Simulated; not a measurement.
## Ta_In (+1) in a 57-atom cell of In6WO12 (R-3)

Aim: the structure, spin and electronic states of Ta_In in In6WO12 (R-3) with charge +1. The model is a cell of 57 host atoms with 1 In taken out and 1 Ta put in.

Method: plane-wave PAW DFT, PBEsol; relaxation and single points of a defect supercell at fixed charge in a uniform background.

### 1. The starting structure

The cell holds 57 atoms: 17 In, 1 Ta, 3 W and 36 O. Its edges and angles: a = 9.520 Å, b = 9.520 Å, c = 8.949 Å, α = 90.0°, β = 90.0°, γ = 120.0°. It derives from In6WO12 (space group R-3). Nearest the centre at fractional (0.633, 0.550, 0.689): Ta5 at 0.00 Å, O38 at 2.08 Å, O24 at 2.11 Å, O56 at 2.21 Å, O33 at 2.23 Å, O26 at 2.25 Å, O53 at 2.29 Å, O47 at 2.82 Å. The cell carries charge +1.

The host's dielectric constants go in as inputs: (5.58, 5.58, 5.24) for the electrons alone, (50.41, 50.41, 19.21) with the ions, computed on the host (DFPT, PBEsol).

The cell's shortest repeat is 8.9 Å.

Spin is on, and the cell's moment is fixed at 1 μB.

### 2. Relaxation, PBEsol

Each atom starts 0.05 Å or so off its site in a random direction. Forces are taken at one point at (¼, ¼, ¼). The cell holds 1 electron fewer than the neutral one, with a uniform background that keeps it neutral on the whole. The electron count is odd, so at least one spin is unpaired; this run locks the moment at 1 μB.

The input, qp1_M1.relax/input.yaml:

```yaml
crystal:
  lattice:
    - [9.51987652, 0.0, 0.0]
    - [-4.75993826, 8.2444549, 5.0e-08]
    - [0.0, -5.0e-08, 8.94941617]
  atoms:
    - { symbol: In, position: [0.11707317, 0.41700908, 0.02246467] }
    - { symbol: In, position: [0.45040651, 0.08367575, 0.68913133] }
    - { symbol: In, position: [0.78373984, 0.75034242, 0.355798] }
    - { symbol: In, position: [0.29993591, 0.88292683, 0.02246467] }
    - { symbol: Ta, position: [0.63326924, 0.54959349, 0.68913133] }
    - { symbol: In, position: [0.96660258, 0.21626016, 0.355798] }
    - { symbol: In, position: [0.24965758, 0.03339742, 0.355798] }
    - { symbol: In, position: [0.58299092, 0.70006409, 0.02246467] }
    - { symbol: In, position: [0.91632425, 0.36673076, 0.68913133] }
    - { symbol: In, position: [0.21626016, 0.24965758, 0.644202] }
    - { symbol: In, position: [0.54959349, 0.91632425, 0.31086867] }
    - { symbol: In, position: [0.88292683, 0.58299092, 0.97753533] }
    - { symbol: In, position: [0.03339742, 0.78373984, 0.644202] }
    - { symbol: In, position: [0.36673076, 0.45040651, 0.31086867] }
    - { symbol: In, position: [0.70006409, 0.11707317, 0.97753533] }
    - { symbol: In, position: [0.08367575, 0.63326924, 0.31086867] }
    - { symbol: In, position: [0.41700908, 0.29993591, 0.97753533] }
    - { symbol: In, position: [0.75034242, 0.96660258, 0.644202] }
    - { symbol: W, position: [0.0, 0.0, 0.0] }
    - { symbol: W, position: [0.33333333, 0.66666667, 0.66666667] }
    - { symbol: W, position: [0.66666667, 0.33333333, 0.33333333] }
    - { symbol: O, position: [0.13396173, 0.44788141, 0.27185623] }
    - { symbol: O, position: [0.46729507, 0.11454807, 0.93852289] }
    - { symbol: O, position: [0.8006284, 0.78121474, 0.60518956] }
    - { symbol: O, position: [0.31391967, 0.86603827, 0.27185623] }
    - { symbol: O, position: [0.64725301, 0.53270493, 0.93852289] }
    - { symbol: O, position: [0.98058634, 0.1993716, 0.60518956] }
    - { symbol: O, position: [0.21878526, 0.01941366, 0.60518956] }
    - { symbol: O, position: [0.55211859, 0.68608033, 0.27185623] }
    - { symbol: O, position: [0.88545193, 0.35274699, 0.93852289] }
    - { symbol: O, position: [0.1993716, 0.21878526, 0.39481044] }
    - { symbol: O, position: [0.53270493, 0.88545193, 0.06147711] }
    - { symbol: O, position: [0.86603827, 0.55211859, 0.72814377] }
    - { symbol: O, position: [0.01941366, 0.8006284, 0.39481044] }
    - { symbol: O, position: [0.35274699, 0.46729507, 0.06147711] }
    - { symbol: O, position: [0.68608033, 0.13396173, 0.72814377] }
    - { symbol: O, position: [0.11454807, 0.64725301, 0.06147711] }
    - { symbol: O, position: [0.44788141, 0.31391967, 0.72814377] }
    - { symbol: O, position: [0.78121474, 0.98058634, 0.39481044] }
    - { symbol: O, position: [0.17331527, 0.49026817, 0.7856285] }
    - { symbol: O, position: [0.50664861, 0.15693484, 0.45229517] }
    - { symbol: O, position: [0.83998194, 0.8236015, 0.11896184] }
    - { symbol: O, position: [0.15693484, 0.65028623, 0.54770483] }
    - { symbol: O, position: [0.49026817, 0.3169529, 0.2143715] }
    - { symbol: O, position: [0.8236015, 0.98361957, 0.88103816] }
    - { symbol: O, position: [0.01638043, 0.83998194, 0.88103816] }
    - { symbol: O, position: [0.34971377, 0.50664861, 0.54770483] }
    - { symbol: O, position: [0.6830471, 0.17331527, 0.2143715] }
    - { symbol: O, position: [0.16001806, 0.1763985, 0.88103816] }
    - { symbol: O, position: [0.49335139, 0.84306516, 0.54770483] }
    - { symbol: O, position: [0.82668473, 0.50973183, 0.2143715] }
    - { symbol: O, position: [0.1763985, 0.01638043, 0.11896184] }
    - { symbol: O, position: [0.50973183, 0.6830471, 0.7856285] }
    - { symbol: O, position: [0.84306516, 0.34971377, 0.45229517] }
    - { symbol: O, position: [0.3169529, 0.82668473, 0.7856285] }
    - { symbol: O, position: [0.65028623, 0.49335139, 0.45229517] }
    - { symbol: O, position: [0.98361957, 0.16001806, 0.11896184] }
  host:
    repeats: [1, 1, 1]
    atoms:
      - { symbol: In, position: [0.11707317, 0.41700908, 0.02246467] }
      - { symbol: In, position: [0.45040651, 0.08367575, 0.68913133] }
      # ... 55 more atoms of the perfect host
total_charge: 1
basis:
  ecutwfc: 420
  xc_grid: 2
hamiltonian:
  xc: pbesol
kpoints:
  mp_grid: { grid: [1, 1, 1], shift: [0.25, 0.25, 0.25] }
magnetization:
  spin_polarized: true
  initial_magnetization: 1
  spin_locking: { lock_magnetization: hard }
scf:
  occupations: { method: fixed }
  max_iter: 60
output:
  forces: true
  charged_corrections:
    epsilon: [5.58, 5.58, 5.24]
    static_epsilon: [50.41, 50.41, 19.21]
    defect_position: [0.633269, 0.549593, 0.689131]
relax:
  f_tol: 0.02
  max_steps: 80
  random_displacement: { amplitude: 0.05, seed: 7565 }
checkpoint:
  write: "../qp1_M1.relax.run"
  compress: false
  write_wavefunctions: true
  write_every: 100000
```

The run is started by

```console
$ dft run input.yaml --threads 4 --pin off --max-ram 7536MiB --backend cpu --events-out ev --progress --plain --runs-dir out
```

Numbers of over 12 decimals in the logs are rounded to 6 here.

Log:

```text
[... repeated set-up lines and file paths are left out, and long positions are rounded to six places ...]
Engine: dft, aarch64-unknown-linux-gnu
Pseudopotentials: kind: paw
Pseudopotential: In, paw, valence charge 13, recommended cutoff 420 eV (normal), In.paw
Pseudopotential: Ta, paw, valence charge 13, recommended cutoff 420 eV (normal), Ta.paw
Pseudopotential: W, paw, valence charge 14, recommended cutoff 420 eV (normal), W.paw
Pseudopotential: O, paw, valence charge 6, recommended cutoff 420 eV (normal), O.paw
Functional definition: PBEsol
  exchange = pbesol_x
  correlation = pbesol_c
Crystal: 57 atoms, lattice volume = 702.406 Å³
Basis set: ecut = 420 eV, 13709 PW (Γ), exchange–correlation on 128×128×120 points (8 copies of the dense FFT grid, shifted against one another)
Bands: 303, of which v1, the nominal top of the filled ones, is band 246 counted from 1 (245 counted from 0)
Symmetry: 1 space group operations
k-points: 1
Non-local potential: In, projectors of the file, l = 0: 2, l = 1: 2, l = 2: 2, l = 3: 2
Non-local potential: Ta, projectors of the file, l = 0: 3, l = 1: 2, l = 2: 2, l = 3: 1
Non-local potential: W, projectors of the file, l = 0: 3, l = 1: 2, l = 2: 2, l = 3: 1
Non-local potential: O, projectors of the file, l = 0: 2, l = 1: 2, l = 2: 1
PAW form: soft (Blöchl's): semilocal exchange-correlation on the pseudo side does not see the compensation charge
PAW frozen core: In, regenerated for the run's functional, and the local potential with it (the file was generated under x = pbe(κ = 0.804, μ = 0.219515), c = pbe(β = 0.066725))
PAW frozen core: Ta, regenerated for the run's functional, and the local potential with it (the file was generated under x = pbe(κ = 0.804, μ = 0.219515), c = pbe(β = 0.066725))
PAW frozen core: W, regenerated for the run's functional, and the local potential with it (the file was generated under x = pbe(κ = 0.804, μ = 0.219515), c = pbe(β = 0.066725))
PAW frozen core: O, regenerated for the run's functional, and the local potential with it (the file was generated under x = pbe(κ = 0.804, μ = 0.219515), c = pbe(β = 0.066725))
PAW one-centre angular grid: In, 590 points (default); XC on 64 Gauss nodes
PAW one-centre angular grid: Ta, 590 points (default); XC on 64 Gauss nodes
PAW one-centre angular grid: W, 590 points (default); XC on 64 Gauss nodes
PAW one-centre angular grid: O, 110 points (default); XC on 64 Gauss nodes
Initial density: superposition of atomic densities (chi_scale 0.1, normalization cell, long waves kept (reshape's long-wave potential 0.19 eV rms))
Starting moments: Σ|m| = 1 μB on 57 of 57 sites
Initial wavefunctions: pseudopotential atomic-orbital guess
Functional: x = pbesol(κ = 0.804, μ = 0.123457), c = pbesol(β = 0.046)
SCF iter   1: F=—  HF=-154737.948531 eV  |F-HF|=—  |Δ(HF+E_count)|=         —  Δρ=4.40e-2 (↑4.40e-2 ↓4.39e-2)  dr2=7.71e1  dr2_m=2.61e-1  M=1.000 μB ∫|m|=1.050 μB  β_m=0.30  ethr=3.10e-3  ⟨swp⟩=5.0  Hψ=1714  notcnv=0  defer=110
preconditioner: auto → Resta (q_TF=auto, 2.570 Å⁻¹)  ε∞=4.6  [insulator: Δε(μ)=0.137 eV  Ē_g=15.839 eV  n_scr=198 (ndim 8)  ℏωp=30.0 eV  f_vac=0.000  ε∞_Penn≈4.6]
spin=Collinear: Resta preconditioning applied to the charge; magnetization (m = ρ↑ − ρ↓) channel mixes plain (no charge-response kernel on spin).
SCF iter   2: F=—  HF=-154724.497704 eV  |F-HF|=—  |Δ(HF+E_count)|=    1.35e1  Δρ=2.79e-2 (↑2.79e-2 ↓2.77e-2)  dr2=2.63e1  dr2_m=1.29e-1  M=1.000 μB ∫|m|=1.041 μB  β_m=0.50  ethr=3.10e-3  ⟨swp⟩=3.0  Hψ=1158  notcnv=0  defer=108
SCF iter   3: F=—  HF=-154718.090286 eV  |F-HF|=—  |Δ(HF+E_count)|=    6.41e0  Δρ=1.20e-2 (↑1.20e-2 ↓7.38e-3)  dr2=3.82e0  dr2_m=1.18e-1  M=1.000 μB ∫|m|=1.081 μB  β_m=0.61  ethr=3.10e-3  ⟨swp⟩=4.0  Hψ=1607  notcnv=0  defer=109
SCF iter   4: F=—  HF=-154717.937796 eV  |F-HF|=—  |Δ(HF+E_count)|=   1.52e-1  Δρ=8.98e-3 (↑8.98e-3 ↓4.68e-3)  dr2=2.31e0  dr2_m=7.78e-2  M=1.000 μB ∫|m|=1.095 μB  β_m=0.55  ethr=7.78e-4  ⟨swp⟩=5.0  Hψ=1686  notcnv=0  defer=110
SCF iter   5: F=—  HF=-154717.599581 eV  |F-HF|=—  |Δ(HF+E_count)|=   3.38e-1  Δρ=4.67e-3 (↑4.67e-3 ↓1.79e-3)  dr2=4.82e-1  dr2_m=2.92e-2  M=1.000 μB ∫|m|=1.110 μB  β_m=0.72  ethr=4.71e-4  ⟨swp⟩=4.5  Hψ=722  notcnv=0  defer=111
SCF iter   6: F=—  HF=-154717.571550 eV  |F-HF|=—  |Δ(HF+E_count)|=   2.80e-2  Δρ=1.53e-3 (↑1.53e-3 ↓1.36e-3)  dr2=4.84e-2  dr2_m=4.37e-4  M=1.000 μB ∫|m|=1.120 μB  β_m=0.67  ethr=9.81e-5  ⟨swp⟩=3.5  Hψ=913  notcnv=0  defer=111
SCF iter   7: F=—  HF=-154717.569707 eV  |F-HF|=—  |Δ(HF+E_count)|=   1.84e-3  Δρ=7.17e-4 (↑7.17e-4 ↓5.62e-4)  dr2=1.46e-2  dr2_m=3.69e-4  M=1.000 μB ∫|m|=1.124 μB  β_m=0.69  ethr=9.87e-6  ⟨swp⟩=3.0  Hψ=972  notcnv=0  defer=111
SCF iter   8: F=—  HF=-154717.570460 eV  |F-HF|=—  |Δ(HF+E_count)|=   7.54e-4  Δρ=2.47e-4 (↑2.47e-4 ↓1.66e-4)  dr2=1.63e-3  dr2_m=4.91e-5  M=1.000 μB ∫|m|=1.128 μB  β_m=0.70  ethr=2.97e-6  ⟨swp⟩=3.0  Hψ=946  notcnv=0  defer=111
SCF iter   9: F=—  HF=-154717.571776 eV  |F-HF|=—  |Δ(HF+E_count)|=   1.32e-3  Δρ=1.25e-4 (↑1.25e-4 ↓1.08e-4)  dr2=3.70e-4  dr2_m=7.14e-6  M=1.000 μB ∫|m|=1.129 μB  β_m=0.63  ethr=3.31e-7  ⟨swp⟩=2.0  Hψ=1045  notcnv=0  defer=108
SCF iter  10: F=—  HF=-154717.571814 eV  |F-HF|=—  |Δ(HF+E_count)|=   3.78e-5  Δρ=5.73e-5 (↑5.73e-5 ↓3.53e-5)  dr2=7.43e-5  dr2_m=3.52e-6  M=1.000 μB ∫|m|=1.129 μB  β_m=0.61  ethr=7.54e-8  ⟨swp⟩=2.0  Hψ=929  notcnv=0  defer=108
SCF iter  11: F=—  HF=-154717.571827 eV  |F-HF|=—  |Δ(HF+E_count)|=   1.29e-5  Δρ=2.70e-5 (↑2.70e-5 ↓1.35e-5)  dr2=1.50e-5  dr2_m=8.80e-7  M=1.000 μB ∫|m|=1.129 μB  β_m=0.66  ethr=1.51e-8  ⟨swp⟩=2.0  Hψ=717  notcnv=0  defer=108
SCF iter  12: F=-154717.571830 eV  HF=-154717.571829 eV  |F-HF|=1.75e-7  |Δ(HF+E_count)|=   2.55e-6  Δρ=5.84e-6 (↑5.84e-6 ↓5.13e-6)  dr2=8.82e-7  dr2_m=2.22e-8  M=1.000 μB ∫|m|=1.129 μB  ethr=2.04e-9  ⟨swp⟩=3.5  Hψ=1591  notcnv=0
SCF 1 converged in 12 iterations: F = -154717.571830 eV  dr2 = 8.82e-7
  greatest PAW one-centre occupation: 1.000 electrons in one spin orbital (limit 2), on the W atom at site 20 (counted from 0), in its partial waves of l = 0
relax step   1: F+E_penalty+E_count = -154717.57182958 eV  Δ(F+E_penalty+E_count) = +0.000e0 eV  max|allowed force component| = 2.627e0 eV/Å  Δτ_max = 0.0000 Å  (12 SCF iters, dr2 threshold 1.00e-5 eV, accepted)
[... the SCF cycles and remarks between the steps are left out from here to the last step ...]
relax step   2: F+E_penalty+E_count = -154719.56163631 eV  Δ(F+E_penalty+E_count) = -1.990e0 eV  max|allowed force component| = 1.301e0 eV/Å  Δτ_max = 0.1973 Å  (10 SCF iters, dr2 threshold 1.00e-4 eV, accepted)
[...]
relax step  16: F+E_penalty+E_count = -154720.05646513 eV  Δ(F+E_penalty+E_count) = +7.944e-5 eV  max|allowed force component| = 2.852e-2 eV/Å  Δτ_max = 0.0120 Å  (11 SCF iters, rejected (line search))
SCF iter   1: F=—  HF=-154720.055908 eV  |F-HF|=—  |Δ(HF+E_count)|=         —  Δρ=1.76e-4 (↑1.76e-4 ↓1.40e-4)  dr2=5.07e-4  dr2_m=2.22e-5  M=1.000 μB ∫|m|=1.099 μB  β_m=0.30  ethr=6.70e-6  ⟨swp⟩=4.0  Hψ=969  notcnv=0  defer=111
SCF iter   2: F=—  HF=-154720.055881 eV  |F-HF|=—  |Δ(HF+E_count)|=   2.72e-5  Δρ=1.39e-4 (↑1.39e-4 ↓9.64e-5)  dr2=3.78e-4  dr2_m=1.64e-5  M=1.000 μB ∫|m|=1.099 μB  β_m=0.34  ethr=1.03e-7  ⟨swp⟩=2.0  Hψ=680  notcnv=0  defer=95
SCF iter   3: F=—  HF=-154720.055864 eV  |F-HF|=—  |Δ(HF+E_count)|=   1.71e-5  Δρ=1.58e-4 (↑1.58e-4 ↓6.82e-5)  dr2=4.71e-4  dr2_m=3.25e-5  M=1.000 μB ∫|m|=1.099 μB  β_m=0.31  ethr=7.71e-8  ⟨swp⟩=2.0  Hψ=513  notcnv=0  defer=95
SCF iter   4: F=—  HF=-154720.055840 eV  |F-HF|=—  |Δ(HF+E_count)|=   2.33e-5  Δρ=2.45e-5 (↑2.45e-5 ↓2.04e-5)  dr2=1.18e-5  dr2_m=4.27e-7  M=1.000 μB ∫|m|=1.099 μB  β_m=0.38  ethr=7.71e-8  ⟨swp⟩=1.5  Hψ=606  notcnv=0  defer=95
SCF iter   5: F=—  HF=-154720.056766 eV  |F-HF|=—  |Δ(HF+E_count)|=   9.26e-4  Δρ=1.21e-5 (↑1.21e-5 ↓1.01e-5)  dr2=4.05e-6  dr2_m=9.10e-8  M=1.000 μB ∫|m|=1.099 μB  β_m=0.46  ethr=2.40e-9  ⟨swp⟩=2.0  Hψ=907  notcnv=0  defer=95
SCF iter   6: F=—  HF=-154720.056766 eV  |F-HF|=—  |Δ(HF+E_count)|=   3.66e-7  Δρ=6.22e-6 (↑6.22e-6 ↓4.46e-6)  dr2=8.95e-7  dr2_m=3.53e-8  M=1.000 μB ∫|m|=1.099 μB  β_m=0.49  ethr=8.25e-10  ⟨swp⟩=2.5  Hψ=861  notcnv=0  defer=95
SCF iter   7: F=—  HF=-154720.056766 eV  |F-HF|=—  |Δ(HF+E_count)|=   4.14e-8  Δρ=2.31e-6 (↑2.31e-6 ↓1.76e-6)  dr2=1.07e-7  dr2_m=4.82e-9  M=1.000 μB ∫|m|=1.099 μB  β_m=0.62  ethr=1.82e-10  ⟨swp⟩=2.0  Hψ=904  notcnv=0  defer=95
iter 8 did not close the SCF: its close was put off for a magnetic moment that had not settled (scf_convergence_deferred on its scf_iter line)
SCF iter   8: F=-154720.056766 eV  HF=-154720.056766 eV  |F-HF|=1.81e-8  |Δ(HF+E_count)|=   2.09e-8  Δρ=1.23e-6 (↑1.23e-6 ↓9.82e-7)  dr2=3.66e-8  dr2_m=7.08e-10  M=1.000 μB ∫|m|=1.099 μB  β_m=0.59  ethr=2.04e-11  ⟨swp⟩=3.0  Hψ=1410  notcnv=0
SCF iter   9: F=-154720.056766 eV  HF=-154720.056766 eV  |F-HF|=2.33e-10  |Δ(HF+E_count)|=   2.04e-9  Δρ=3.92e-7 (↑3.92e-7 ↓2.77e-7)  dr2=4.00e-9  dr2_m=1.34e-10  M=1.000 μB ∫|m|=1.099 μB  ethr=7.44e-12  ⟨swp⟩=1.0  Hψ=1518  notcnv=0
SCF 17 converged in 9 iterations: F = -154720.056766 eV  dr2 = 4.00e-9
relax step  17: F+E_penalty+E_count = -154720.05676595 eV  Δ(F+E_penalty+E_count) = -2.214e-4 eV  max|allowed force component| = 6.501e-3 eV/Å  Δτ_max = 0.0058 Å  (9 SCF iters, accepted)
NSCF: frozen V_eff on 1 k-points
the band table was solved once a step of the walk had ended and its energy, with any forces and stress, was formed, with the checks that follow a solve (2493 applications of the Hamiltonian). They found nothing against the state; [...]
SCF converged after 9 iterations
Stability checked in part: among states of this total moment the steps that led to this state did not find it unstable. No probe was made; neither looks for a lower state of another moment (fixed_total_moment; see scf.lower_state_search)
Magnetization: 1.0000 μB (246.0000 up, 245.0000 down)
Absolute magnetization: 1.0977 μB (∫|ρ↑−ρ↓|, with the PAW one-centre terms)
Spin contamination: 0.0022 ħ² per cell (⟨S²⟩ above its minimum at these occupations)
Per-site moments (μB) at R_I (Å): [(0.00535185, 0.861388), (0.00276502, 0.853762), (0.00241002, 0.852269), [... 54 left out ...]
Free energy (F): -154720.056766 eV
Harris-Foulkes:  -154720.056766 eV  (|F-HF|=2.33e-10)
Internal energy: -154720.056766 eV  (E = F + TS)
E sigma→0 (E₀):  -154720.056766 eV
Fermi energy:    12.054373 (↑ 12.054373, ↓ 9.027907) eV
--- Per-component energies (eV) ---
  E_band       = -771.199251
  E_kinetic    = 12143.280014
  E_local      = -32074.718522  (includes V_loc(G=0)·N_el)
  E_nonlocal   = 8085.459609
  E_hartree    = 12036.950374
  E_xc         = -7215.909658
  E_vxc        = -5926.980432  (∫ρ·V_xc dr)
  E_paw        = -108587.765492  (= ΣΔE_a)
  E_vpaw       = -7072.228236  (= ΣTr[D̂ρ^β])
  E_aug_tail   = 0.087318  (compensation charges beyond the density's cutoff)
  E_ewald      = -39113.600139
  E_core_change = 6.159730  (= ΣΔE_core)
  E_smearing   = -0.000000  (= −TS)
  E_closure    = -0.000000  (closes the sum)
  E_deformation_potential = 17.871277  (in the stress; not in F)
  Σ components = -154720.056766   (vs F -154720.056766, Δ=0.00e0)
--- Forces (eV/Å), atoms counted from 1 ---
  atom   1  In    -0.00049206     0.00028456     0.00170870
  atom   2  In     0.00129913    -0.00068904     0.00406484
  [... 2 atoms left out ...]
  atom   5  Ta    -0.00414475    -0.00312076    -0.00320680
  [... 7 atoms left out ...]
  atom  13  In     0.00036498    -0.00077410     0.00089789
  [... 3 atoms left out ...]
  atom  17  In     0.00240999    -0.00083097    -0.00165161
  [... 6 atoms left out ...]
  atom  24  O      0.00378083    -0.00019069    -0.00283611
  [... 1 atom left out ...]
  atom  26  O      0.00149948    -0.00111874     0.00493946
  [... 6 atoms left out ...]
  atom  33  O     -0.00037203     0.00244504     0.00080069
  [... 4 atoms left out ...]
  atom  38  O      0.00127409     0.00400141     0.00210435
  [... 8 atoms left out ...]
  atom  47  O     -0.00117121    -0.00035710     0.00135318
  [... 5 atoms left out ...]
  atom  53  O      0.00367072    -0.00005287    -0.00269654
  [... 2 atoms left out ...]
  atom  56  O      0.00048720    -0.00087103     0.00131972
  [... 1 atom left out ...]
  max |Σ_I F_I| component: 7.12e-6 eV/Å
--- Charged-cell corrections in eV (Makov–Payne, q = +1.000 e, ε = [50.410, 50.410, 19.210]) ---
  F (periodic)     = -154720.056766  (uncorrected; the corrections below are reported, never added to it)
  E_corr1          = +0.057643  (monopole, q²α_M/2ε̄L, of the cell on which ε is isotropic)
  F Makov-Payne    = -154719.999123  (F + E_corr1; no measured alignment; for a localised charge, not one spread in a band: unchecked)
  no potential alignment in this run, which stands beside a crystal: run the host's input off dft write-host-input, and read the two finished runs by dft place-levels (neither reads a slab, a wire or a sheet, whose cell leaves a vacuum)
--- Band table (eV) ---
  k-point 0 ↑: bands = ["-64.9852", "-64.9823", "-64.7172", "-58.4970", [... 295 left out ...] "18.5397", "18.6644", "18.7353", "18.9140"]
  k-point 0 ↓: bands = ["-64.9241", "-64.9196", "-64.5248", "-58.4918", [... 295 left out ...] "18.5652", "18.6852", "18.7660", "18.9437"]
--- Relaxed structure (17 steps of the walk, 14 accepted, 0 SCFs on fresh bases) ---
  F+E_penalty+E_count = -154720.05676595 eV   max|allowed force component| = 6.501e-3 eV/Å
  atoms:
    - { symbol: In, position: [0.117681, 0.422699, 0.020122] }
    - { symbol: In, position: [0.450670, 0.079364, 0.688636] }
    [... 2 atoms left out ...]
    - { symbol: Ta, position: [0.616422, 0.546088, 0.682631] }
    [... 7 atoms left out ...]
    - { symbol: In, position: [0.022977, 0.782834, 0.643612] }
    [... 3 atoms left out ...]
    - { symbol: In, position: [0.414179, 0.296709, 0.983922] }
    [... 6 atoms left out ...]
    - { symbol: O, position: [0.781966, 0.769565, 0.604304] }
    [... 1 atom left out ...]
    - { symbol: O, position: [0.641879, 0.529064, 0.920367] }
    [... 6 atoms left out ...]
    - { symbol: O, position: [0.832820, 0.545418, 0.716717] }
    [... 4 atoms left out ...]
    - { symbol: O, position: [0.460961, 0.319043, 0.717085] }
    [... 8 atoms left out ...]
    - { symbol: O, position: [0.385284, 0.511225, 0.558758] }
    [... 5 atoms left out ...]
    - { symbol: O, position: [0.519993, 0.669124, 0.781124] }
    [... 2 atoms left out ...]
    - { symbol: O, position: [0.644306, 0.486885, 0.471163] }
    [... 1 atom left out ...]
```

Run time: 7.6 min. Hardware: 4 threads of Arm Neoverse V1, shared host; peak memory 2.6 GiB.

Relaxation path:

```tsv
step	energy less that of the first step (eV)	largest force component (eV/Å)
1	0.0000	2.6271
2	-1.9898	1.3015
3	-2.0042	2.2048
4	-2.4153	0.5098
5	-2.4587	0.2454
6	-2.4738	0.0749
7	-2.4775	0.0792
8	-2.4810	0.0589
9	-2.4825	0.0274
10	-2.4840	0.0529
11	-2.4831	0.0746
12	-2.4844	0.0692
13	-2.4847	0.0209
14	-2.4846	0.0285
15	-2.4847	0.0209
16	-2.4846	0.0285
17	-2.4849	0.0065
```

Relaxation steps 11, 14, 16 were tried and not accepted.

The atoms that moved most (Å, from the sites as typed, ahead of the random displacement, the mean shift of all atoms taken out):

```tsv
atom	dx	dy	dz	length
O47	0.316	0.034	0.111	0.337
O33	-0.285	-0.059	-0.091	0.305
O51	-0.141	0.159	0.101	0.235
O53	0.163	-0.118	-0.029	0.204
O56	-0.027	-0.057	0.180	0.191
O55	0.164	-0.012	0.066	0.177
O26	-0.035	-0.034	-0.151	0.158
O24	-0.123	-0.100	0.004	0.158
```

The largest force component ends at 0.0065 eV/Å, within the tolerance of 0.02 eV/Å. The energy fell by 2.48 eV, counted from the randomly displaced start.

Neighbours of Ta5 at the end:

```tsv
atom	distance (Å)
O38	1.939
O53	2.017
O56	2.030
O24	2.037
O33	2.086
O26	2.157
O47	2.335
In13	3.385
W20	3.442
```

[end of part 1 of 2]

[Logs are printed without paths, hosts, clocks, repeated set-up lines and the standing remarks that a program may print on its own settings, such as how far it seeks lower states.]

[Hosts, paths, dates, database ids (printed as entryN), source tags and the programs' standing remarks are cut or masked in the printed files.]

[A defect's name tells the site on which it was built; relaxed atoms can leave that site.]

[For some hosts the program warned that the k-mesh of the response run may be too coarse for force constants and the static dielectric constant; such warnings are not shown here.]
